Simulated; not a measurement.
# Fe: intrinsic spin Hall effect

How well does Fe turn a charge current into a spin current?

Program: an electronic-structure code. Level of theory: LDA, plane waves, spinors with spin–orbit coupling; Wannier interpolation. Results are calculated unless marked as measured.

**What experiment says.** Anomalous Hall conductivity: 1032 S/cm (counted along the magnetisation); bulk iron, as quoted in X. Wang, D. Vanderbilt, J. R. Yates and I. Souza, arXiv:0708.0858 (2007), Table II.

The database entry behind the starting cell differs from later determinations by our own check (an axis about 0.7 % long against later determinations), so it need not match the best structure at ambient conditions.

### Step 1. The structure

The structure is cubic, space group Im-3m (No. 229). Conventional cell: a = 2.886 Å, b = 2.886 Å, c = 2.886 Å, α = 90.00°, β = 90.00°, γ = 90.00°. Nearest to Fe lie 8 Fe at 2.50 Å.

The cell is taken from the Crystallography Open Database. 

### Step 2. The state with spin–orbit coupling

Anomalous and spin Hall currents need spin–orbit coupling here, so the states are spinors from the start. The run fixes the density and the energy scale for the windows of the Wannier step. With the coupling on, the direction of the moments lowers the symmetry and decides which components may be finite. A path through the zone is solved too, as a test for the model.

Starting order: parallel moments, majority spin along (0.00, 0.00, 1.00).

Input file input.yaml:

```yaml
crystal:
  lattice:
    - [-1.443, 1.443, 1.443]
    - [1.443, -1.443, 1.443]
    - [1.443, 1.443, -1.443]
  atoms:
    - { symbol: Fe, position: [0.0, 0.0, 0.0], spin: 2.8, spin_axis: [0.0, 0.0, 1.0] }
kpoints:
  mp_grid: { grid: [10, 10, 10] }
  band_path:
    path:
      - [0.0, 0.0, 0.0]
      - [0.5, -0.5, 0.5]
      - [0.0, 0.0, 0.5]
      - [0.0, 0.0, 0.0]
      - [0.25, 0.25, 0.25]
      - [0.5, -0.5, 0.5]
    npoints: 15
scf:
  occupations: { method: fermi_dirac, width: 0.05 }
  n_extra_bands: 12
  max_iter: 120
hamiltonian:
  xc: lda
  pseudopotentials: { kind: nc_fr }
magnetization:
  noncollinear: true
  spin_orbit: true
basis:
  ecutwfc: 980.0
output:
  write_bands: true
  eigenvalues: true
checkpoint:
  write: ck
```

Started as:

```
dft run input.yaml --threads 2 --pin off --max-ram 5120MiB --backend cpu --events-out ev --progress --plain --runs-dir out
```

The log of the run:

```text
Error: no pseudopotential record for Fe at <dir> Nothing was run.
  By this build's list the table `kind: nc_fr`, `accuracy: standard` of `hamiltonian.pseudopotentials` has no Fe in this build's library.
Fix: name a record of your own for Fe alone.
  For LDA this build's library has no other record for Fe that a `kind: nc_fr` deck can take. What follows is what a deck of another `kind` or functional would find; either is another calculation.
  For LDA it has Fe in tables that a scalar-relativistic kind selects in `hamiltonian.pseudopotentials`:
    kind: nc       accuracy: standard or stringent
    kind: paw      source: jth
  For PBE (`xc_functional: pbe` under `hamiltonian.pseudopotentials`) it has Fe under
    kind: nc_fr    accuracy: standard or stringent
    kind: paw_fr   source: dft, or accuracy: standard (records made by j only under `magnetization.spin_orbit: true`) (the limits of `source: dft`: that key's Limitations)
  For PBEsol (`xc_functional: pbesol` under `hamiltonian.pseudopotentials`) it has Fe under
    kind: nc_fr    accuracy: standard or stringent
  To change Fe alone, name a record of the deck's `kind` under `hamiltonian.pseudopotentials.paw`, as `Fe: <path>` (`python -m dft.pseudopotential add <file.upf> <file.paw>` makes one from a UPF file).
  `python` is the interpreter of the environment that holds the engine's wheel, or a checkout's `.venv/bin/python`.
```

Run time: 0.03 s. Hardware: 2 threads of Intel Xeon 6975P-C (Granite Rapids), shared host; peak memory 0.078 GiB.

The run ended with an error.

The program's message: “Error: no pseudopotential record for Fe at <dir> Nothing was run.”

### Step 3. What came out

| Item | Value |
| --- | --- |
| Hall conductivities | none obtained |

What this shows: The self-consistent run ended with an error, so no Wannier model was built.

[Logs and program files are shortened in this print: banners, set-up blocks, solver, clock and traceback lines can be left out without a mark of their own.]

[Logs are printed without paths, hosts, clocks, repeated set-up lines and the standing remarks that a program may print on its own settings, such as how far it seeks lower states.]

[Hosts, paths, dates, database ids (printed as entryN), source tags and the programs' standing remarks are cut or masked in the printed files.]

[Where a cell is said to come from a database of computed structures, the database is the Materials Project.]

[Lattice constants of own cells that a recipe calls measured were typed without a cited source.]
